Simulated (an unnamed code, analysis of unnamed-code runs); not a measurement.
## Migration in LiPF6 (R-3): Li_i by the interstitialcy path, charge +1

Wanted: path and barrier of a jump of Li in LiPF6 (R-3) at charge +1. The case: Li_i by the interstitialcy path, in a cell of 64 host atoms with 1 Li put in.

Calculated with the unnamed code; plane-wave PAW DFT, r2SCAN; nudged elastic band between two relaxed defect structures at fixed charge in a uniform background.

Report form: the programs' logs are mostly left out.

### Step 1. Starting point

The cell holds 65 atoms: 9 Li, 8 P and 48 F. Its edges and angles: a = 10.112 Å, b = 10.112 Å, c = 10.112 Å, α = 57.2°, β = 57.2°, γ = 57.2°. It derives from LiPF6 (space group R-3). Nearest the centre at fractional (0.325, 0.575, 0.325): Li17 at 1.41 Å, Li65 at 1.41 Å, F20 at 1.48 Å, F24 at 1.49 Å, F23 at 2.15 Å, F11 at 2.47 Å, F38 at 2.48 Å, P58 at 2.71 Å. The cell carries charge +1.

The cell's shortest repeat is 9.7 Å.

### Step 2. Relaxation of the start point, charge +1

The ends come first: from an unrelaxed start the top is counted from too high an energy, and the barrier comes out too low. Small random displacements break the symmetry of the ideal sites, so that the defect can distort if it gains by it. The charge of +1 is set by the electron count, and a uniform background keeps the cell neutral.

File qp1.start/input.yaml:

```yaml
crystal:
  lattice:
    - [4.84217186, 2.79562926, 8.42567687]
    - [-4.84217186, 2.79562926, 8.42567687]
    - [0.0, -5.59125843, 8.42567691]
  atoms:
    - { symbol: Li, position: [0.25, 0.25, 0.25] }
    - { symbol: P, position: [0.0, 0.0, 0.0] }
    - { symbol: F, position: [0.33917975, 0.44130876, 0.10884832] }
    - { symbol: F, position: [0.44130876, 0.10884832, 0.33917975] }
    - { symbol: F, position: [0.10884832, 0.33917975, 0.44130876] }
    - { symbol: F, position: [0.05869124, 0.39115168, 0.16082025] }
    - { symbol: F, position: [0.39115168, 0.16082025, 0.05869124] }
    - { symbol: F, position: [0.16082025, 0.05869124, 0.39115168] }
[... 53 atom lines left out ...]
    - { symbol: F, position: [0.55869124, 0.89115168, 0.66082025] }
    - { symbol: F, position: [0.89115168, 0.66082025, 0.55869124] }
    - { symbol: F, position: [0.66082025, 0.55869124, 0.89115168] }
    - { symbol: Li, position: [0.400086, 0.400086, 0.400086] }
total_charge: 1
basis:
  ecutwfc: 500
  xc_grid: 2
hamiltonian:
  xc: r2scan
kpoints:
  mp_grid: { grid: [1, 1, 1], shift: [0.25, 0.25, 0.25] }
scf:
  occupations: { method: fixed }
  max_iter: 100
output:
  forces: true
relax:
  f_tol: 0.015
  max_steps: 70
  random_displacement: { amplitude: 0.03, seed: 1923 }
```

The run is started by

```bash
> dft run input.yaml --threads 8 --pin off --max-ram 14131MiB --backend cpu --events-out ev --progress --plain --runs-dir out
```

Run time: 34 s. Hardware: 8 threads of Arm Neoverse V2, shared host; peak memory 1.6 GiB.

Relaxation path:

```tsv
step	energy less that of the first step (eV)	largest force component (eV/Å)
1	0.0000	4.7141
2	-0.6560	3.2035
3	-1.2987	0.2773
4	-1.3248	0.3776
5	-1.3316	0.0676
6	-1.3319	0.0469
7	-1.3324	0.0039
```

The atoms that moved most (Å, from the sites as typed, ahead of the random displacement, the mean shift of all atoms taken out):

```tsv
atom	dx	dy	dz	length
Li65	0.000	0.000	-0.219	0.219
Li33	0.165	0.108	0.050	0.203
Li9	0.012	-0.197	0.050	0.203
Li17	-0.176	0.088	0.050	0.203
Li1	0.000	0.000	-0.096	0.096
F15	-0.034	0.053	0.021	0.067
F38	-0.029	-0.056	0.021	0.067
F24	0.063	0.003	0.021	0.067
```

Neighbours of Li65 at the end:

```tsv
atom	distance (Å)
F38	1.941
F24	1.941
F15	1.941
F20	2.196
F11	2.197
F37	2.197
P58	2.763
F5	2.904
F4	2.904
F3	2.904
F23	2.962
F14	2.962
F40	2.962
```

Read from the output:

- free energy: -46844.9171 eV
- r.m.s. move of the farther half of the atoms: 0.03566 Å
- largest move from the ideal geometry of this structure, a common shift of the far atoms taken out: 0.2216 Å

The relaxation gained 1.332 eV and ended with a largest force component of 0.0039 eV/Å.

### Step 3. Relaxation of the end point, charge +1

The end point is relaxed in the same cell and settings, so that the two energies compare. Atoms more than 3.2 Å from the middle of the hop start where the first relaxation left them, the nearer ones on or close to their ideal places, with small random displacements.

File qp1.end/input.yaml:

```yaml
crystal:
  lattice:
    - [4.84217186, 2.79562926, 8.42567687]
    - [-4.84217186, 2.79562926, 8.42567687]
    - [0.0, -5.59125843, 8.42567691]
  atoms:
    - { symbol: Li, position: [0.2454384, 0.24592379, 0.24650624] }
    - { symbol: P, position: [-0.00167959, -0.00120187, -0.00061716] }
    - { symbol: F, position: [0.33917975, 0.44130876, 0.10884832] }
[... 7 atom lines left out ...]
    - { symbol: F, position: [0.33917975, 0.44130876, 0.60884832] }
[... 8 atom lines left out ...]
    - { symbol: F, position: [0.44130876, 0.60884832, 0.33917975] }
    - { symbol: F, position: [0.10884832, 0.83917975, 0.44130876] }
[... 1 atom line left out ...]
    - { symbol: F, position: [0.39115168, 0.66082025, 0.05869124] }
    - { symbol: F, position: [0.16082025, 0.55869124, 0.39115168] }
[... 1 atom line left out ...]
    - { symbol: P, position: [0.0, 0.5, 0.5] }
[... 10 atom lines left out ...]
    - { symbol: F, position: [0.60884832, 0.33917975, 0.44130876] }
    - { symbol: F, position: [0.55869124, 0.39115168, 0.16082025] }
[... 11 atom lines left out ...]
    - { symbol: P, position: [0.5, 0.5, 0.0] }
[... 7 atom lines left out ...]
    - { symbol: P, position: [0.5, 0.5, 0.5] }
[... 6 atom lines left out ...]
    - { symbol: Li, position: [0.25, 0.75, 0.25] }
total_charge: 1
basis:
  ecutwfc: 500
  xc_grid: 2
hamiltonian:
  xc: r2scan
kpoints:
  mp_grid: { grid: [1, 1, 1], shift: [0.25, 0.25, 0.25] }
scf:
  occupations: { method: fixed }
  max_iter: 100
output:
  forces: true
relax:
  f_tol: 0.015
  max_steps: 70
  random_displacement: { amplitude: 0.01, seed: 1923 }
```

Run time: 28 s. Hardware: 8 threads; peak memory 1.6 GiB.

The steps of the relaxation:

```tsv
step	energy less that of the first step (eV)	largest force component (eV/Å)
1	0.0000	4.3727
2	-0.7536	2.9882
3	-1.4369	0.2900
4	-1.4950	0.1389
5	-1.4965	0.0112
6	-1.4965	0.0112
```

The atoms that moved most (Å, from the sites as typed, ahead of the random displacement):

```tsv
atom	dx	dy	dz	length
Li9	-0.019	0.394	-0.097	0.406
Li33	-0.324	-0.215	-0.096	0.401
Li17	0.003	-0.003	0.221	0.221
Li65	0.178	-0.091	-0.053	0.207
Li1	0.004	0.002	0.197	0.197
Li25	0.088	0.066	0.011	0.111
Li49	0.018	-0.104	0.011	0.106
Li41	-0.093	0.042	0.010	0.102
```

Neighbours of Li65 at the end:

```tsv
atom	distance (Å)
F24	1.924
F20	1.939
F23	1.969
F21	2.089
F22	2.132
F19	2.176
Li17	3.071
F38	3.251
F11	3.283
```

Read from the output:

- free energy: -46844.9170 eV
- r.m.s. move of the farther half of the atoms: 0.03585 Å
- largest move from the ideal geometry of this structure, a common shift of the far atoms taken out: 0.2299 Å

The relaxation gained 1.496 eV and ended with a largest force component of 0.011 eV/Å. The end lies within 1 meV of the start.

### Step 4. Nudged elastic band, charge +1

5 movable images are laid between the ends on a pair-potential path, which keeps atoms from colliding in the first guess. Each image feels the true force across the path and a spring force along it. The highest image is set to climb to the top of the path.

This step: plane-wave PAW DFT, r2SCAN; nudged elastic band between two relaxed defect structures at fixed charge in a uniform background.

File qp1.neb/input.yaml:

```yaml
crystal:
  lattice:
    - [4.84217186, 2.79562926, 8.42567687]
    - [-4.84217186, 2.79562926, 8.42567687]
    - [0.0, -5.59125843, 8.42567691]
  atoms:
    - { symbol: Li, position: [0.24659328, 0.24576263, 0.24640679] }
    - { symbol: P, position: [-0.00052471, -0.00136303, -0.00071661] }
    - { symbol: F, position: [0.33783659, 0.44218626, 0.11044898] }
    - { symbol: F, position: [0.44302677, 0.10980877, 0.33764318] }
    - { symbol: F, position: [0.11064774, 0.33700902, 0.4428234] }
    - { symbol: F, position: [0.05557739, 0.39385812, 0.16401108] }
    - { symbol: F, position: [0.39469928, 0.16336245, 0.05539286] }
    - { symbol: F, position: [0.16420399, 0.05474218, 0.39451535] }
    - { symbol: Li, position: [0.24183937, 0.23861836, 0.77566911] }
    - { symbol: P, position: [0.00198512, -0.00165348, 0.50149434] }
    - { symbol: F, position: [0.3401257, 0.43763716, 0.60641223] }
    - { symbol: F, position: [0.44419101, 0.11033206, 0.83692331] }
    - { symbol: F, position: [0.10711318, 0.33633162, 0.94796702] }
    - { symbol: F, position: [0.0611667, 0.38780007, 0.66168015] }
    - { symbol: F, position: [0.39206269, 0.16789968, 0.55338017] }
    - { symbol: F, position: [0.16387184, 0.05211861, 0.89293316] }
    - { symbol: Li, position: [0.2394705, 0.77499538, 0.24165952] }
    - { symbol: P, position: [-0.00081172, 0.5008359, 0.00178811] }
    - { symbol: F, position: [0.33716971, 0.94731827, 0.10693228] }
    - { symbol: F, position: [0.43847843, 0.6057528, 0.33993398] }
    - { symbol: F, position: [0.11118286, 0.83626472, 0.44401047] }
    - { symbol: F, position: [0.05295757, 0.89228777, 0.16367876] }
    - { symbol: F, position: [0.38863205, 0.66103661, 0.06097436] }
    - { symbol: F, position: [0.1687282, 0.55274739, 0.39187319] }
    - { symbol: Li, position: [0.24405658, 0.75188203, 0.75392016] }
    - { symbol: P, position: [-0.00081378, 0.49702284, 0.50302931] }
    - { symbol: F, position: [0.34034921, 0.94488875, 0.60764511] }
    - { symbol: F, position: [0.44118017, 0.60980605, 0.8386501] }
    - { symbol: F, position: [0.10697085, 0.83516009, 0.94570734] }
    - { symbol: F, position: [0.05714792, 0.89023884, 0.66409205] }
    - { symbol: F, position: [0.38981475, 0.65905483, 0.55925188] }
    - { symbol: F, position: [0.16176194, 0.55645045, 0.89257658] }
    - { symbol: Li, position: [0.77586106, 0.24098178, 0.23928339] }
    - { symbol: P, position: [0.50167459, 0.00113874, -0.00099523] }
    - { symbol: F, position: [0.83710698, 0.44335037, 0.11098293] }
    - { symbol: F, position: [0.94816429, 0.10626732, 0.33698956] }
    - { symbol: F, position: [0.60660166, 0.33928025, 0.4382921] }
    - { symbol: F, position: [0.55356794, 0.3912264, 0.1685477] }
    - { symbol: F, position: [0.89312347, 0.163033, 0.05276634] }
    - { symbol: F, position: [0.66187604, 0.06033047, 0.38844485] }
    - { symbol: Li, position: [0.75411317, 0.24320714, 0.75253526] }
    - { symbol: P, position: [0.50322374, -0.00164691, 0.4976619] }
    - { symbol: F, position: [0.83884625, 0.44033474, 0.61045333] }
    - { symbol: F, position: [0.94589996, 0.10613415, 0.83580557] }
    - { symbol: F, position: [0.60784335, 0.33950553, 0.94553814] }
    - { symbol: F, position: [0.55944987, 0.38897638, 0.6597024] }
    - { symbol: F, position: [0.89276939, 0.16092251, 0.55710616] }
    - { symbol: F, position: [0.66427363, 0.05630039, 0.89089274] }
    - { symbol: Li, position: [0.75272165, 0.75327441, 0.24385632] }
    - { symbol: P, position: [0.49785658, 0.50238192, -0.00100188] }
    - { symbol: F, position: [0.83599765, 0.94506153, 0.10677815] }
    - { symbol: F, position: [0.94572095, 0.60700898, 0.34015505] }
    - { symbol: F, position: [0.61064924, 0.83800826, 0.44098057] }
    - { symbol: F, position: [0.55728991, 0.89192717, 0.16157821] }
    - { symbol: F, position: [0.89107624, 0.6634344, 0.0569511] }
    - { symbol: F, position: [0.65989268, 0.55861059, 0.38961586] }
    - { symbol: Li, position: [0.75240811, 0.75157547, 0.75222973] }
    - { symbol: P, position: [0.50114945, 0.50030487, 0.50095577] }
    - { symbol: F, position: [0.84018249, 0.94207474, 0.60686031] }
    - { symbol: F, position: [0.94291815, 0.60620164, 0.83998445] }
    - { symbol: F, position: [0.60703884, 0.83933371, 0.94273669] }
    - { symbol: F, position: [0.55885455, 0.89602082, 0.65845853] }
    - { symbol: F, position: [0.89684733, 0.65781467, 0.55866847] }
    - { symbol: F, position: [0.65864986, 0.55801694, 0.89667123] }
    - { symbol: Li, position: [0.39183299, 0.39100566, 0.39164179] }
total_charge: 1
basis:
  ecutwfc: 500
  xc_grid: 2
hamiltonian:
  xc: r2scan
kpoints:
  mp_grid: { grid: [1, 1, 1], shift: [0.25, 0.25, 0.25] }
scf:
  occupations: { method: fixed }
  max_iter: 100
output:
  forces: true
neb:
  images: 5
  f_tol: 0.03
  climbing: true
  initial_path: idpp
  max_iterations: 45
  order_check: true
  final_atoms:
    - { symbol: Li, position: [0.25452831, 0.25375612, 0.25355374] }
    - { symbol: P, position: [0.00017515, -0.00075065, -0.00082841] }
    - { symbol: F, position: [0.33711961, 0.44466585, 0.10545216] }
[... 7 atom lines left out ...]
    - { symbol: F, position: [0.33728909, 0.44722886, 0.60698162] }
[... 5 atom lines left out ...]
    - { symbol: Li, position: [0.10956555, 1.1085521, 0.10846877] }
[... 2 atom lines left out ...]
    - { symbol: F, position: [0.44815645, 0.60706917, 0.33625536] }
    - { symbol: F, position: [0.11239728, 0.83864391, 0.438858] }
[... 1 atom line left out ...]
    - { symbol: F, position: [0.39011457, 0.6631522, 0.05594454] }
    - { symbol: F, position: [0.16392988, 0.55217529, 0.39310465] }
[... 12 atom lines left out ...]
    - { symbol: F, position: [0.60802074, 0.33635296, 0.44711387] }
    - { symbol: F, position: [0.55321187, 0.39314423, 0.1628839] }
[... 11 atom lines left out ...]
    - { symbol: P, position: [0.49932608, 0.50108438, -0.00157373] }
[... 7 atom lines left out ...]
    - { symbol: P, position: [0.50167442, 0.50072895, 0.50063084] }
[... 6 atom lines left out ...]
    - { symbol: Li, position: [0.26170518, 0.72441162, 0.25816815] }
```

It took 16 min on 8 threads; peak memory 6.8 GiB; 1.5 h of CPU time.

Images along the path:

```tsv
image	path (Å)	energy (eV)	Li17: x, y, z (Å)
0	0.000	0.0000	-2.593, 1.485, 10.584
1	0.726	0.1935	-3.044, 1.509, 10.734
2	1.451	0.4193	-3.593, 1.622, 10.918
3	2.177	0.4545	-3.984, 1.844, 11.019
4	2.963	0.4326	-4.321, 2.184, 11.068
5	3.749	0.2229	-4.588, 2.514, 11.106
6	4.536	0.0001	-4.837, 2.799, 11.177
```

Numbers from this step:

```yaml
free_energy: -46844.4626 eV
barrier_forward: 0.4545 eV
barrier_backward: 0.4544 eV
end_less_start: 1.17e-4 eV
hop_length: 2.667 Å
```

Track of the atom that was set to move:

```tsv
image	x (Å)	y (Å)	z (Å)	nearest neighbour	distance (Å)
0	0.004	-0.001	9.896	F	1.941
1	-0.22	0.25	9.958	F	1.882
2	-0.458	0.545	9.998	F	1.819
3	-0.772	0.888	10.04	F	1.783
4	-1.16	1.145	10.13	F	1.774
5	-1.748	1.281	10.32	F	1.814
6	-2.241	1.313	10.48	F	1.924
```

The band met its tolerance of 0.03 eV/Å after 14 iterations, with image 3 on top (the start counts as 0). Li17, which moves farthest between the ends, has 6 F at 1.92 to 2.18 Å nearest at the start and 4 F at 1.78 to 1.93 Å at the top.

### Step 5. Single point at the start point, PBEsol

Three single points with PBEsol show how much the barrier depends on that choice; lattice and path are kept. The start is shown; top and end are run alike.

This step: plane-wave PAW DFT, PBEsol; single point of a defect supercell on a structure of the r2SCAN path.

File qp1.start.pbesol/input.yaml:

```yaml
crystal:
  lattice:
    - [4.84217186, 2.79562926, 8.42567687]
    - [-4.84217186, 2.79562926, 8.42567687]
    - [0.0, -5.59125843, 8.42567691]
  atoms:
    - { symbol: Li, position: [0.24659328, 0.24576263, 0.24640679] }
    - { symbol: P, position: [-0.00052471, -0.00136303, -0.00071661] }
    - { symbol: F, position: [0.33783659, 0.44218626, 0.11044898] }
[... 7 atom lines left out ...]
    - { symbol: F, position: [0.3401257, 0.43763716, 0.60641223] }
[... 5 atom lines left out ...]
    - { symbol: Li, position: [0.2394705, 0.77499538, 0.24165952] }
[... 2 atom lines left out ...]
    - { symbol: F, position: [0.43847843, 0.6057528, 0.33993398] }
    - { symbol: F, position: [0.11118286, 0.83626472, 0.44401047] }
[... 1 atom line left out ...]
    - { symbol: F, position: [0.38863205, 0.66103661, 0.06097436] }
    - { symbol: F, position: [0.1687282, 0.55274739, 0.39187319] }
[... 12 atom lines left out ...]
    - { symbol: F, position: [0.60660166, 0.33928025, 0.4382921] }
    - { symbol: F, position: [0.55356794, 0.3912264, 0.1685477] }
[... 11 atom lines left out ...]
    - { symbol: P, position: [0.49785658, 0.50238192, -0.00100188] }
[... 7 atom lines left out ...]
    - { symbol: P, position: [0.50114945, 0.50030487, 0.50095577] }
[... 6 atom lines left out ...]
    - { symbol: Li, position: [0.39183299, 0.39100566, 0.39164179] }
total_charge: 1
basis:
  ecutwfc: 420
  xc_grid: 2
hamiltonian:
  xc: pbesol
kpoints:
  mp_grid: { grid: [1, 1, 1], shift: [0.25, 0.25, 0.25] }
scf:
  occupations: { method: fixed }
  max_iter: 100
output:
  forces: true
  eigenvalues: true
checkpoint:
  write: "../qp1.start.pbesol.run"
  compress: false
  write_wavefunctions: false
  write_every: 100000
```

The job ended after 4.7 s (8 threads; peak memory 1.3 GiB).

This step gave:

```yaml
free_energy: -46219.5027 eV
```

### Step 6. Barrier from single points, PBEsol

Analysis of the runs above: barrier from PBEsol single points on the r2SCAN path.

It gives:

```
barrier forward  : 0.4162 eV
barrier backward : 0.4164 eV
end less start   : -1.33e-4 eV
```

This gives 0.416 eV against the band's 0.455 eV.

[end of part 1 of 2]

[Logs are printed without paths, hosts, clocks, repeated set-up lines and the standing remarks that a program may print on its own settings, such as how far it seeks lower states.]

[Hosts, paths, dates, database ids (printed as entryN), source tags and the programs' standing remarks are cut or masked in the printed files.]
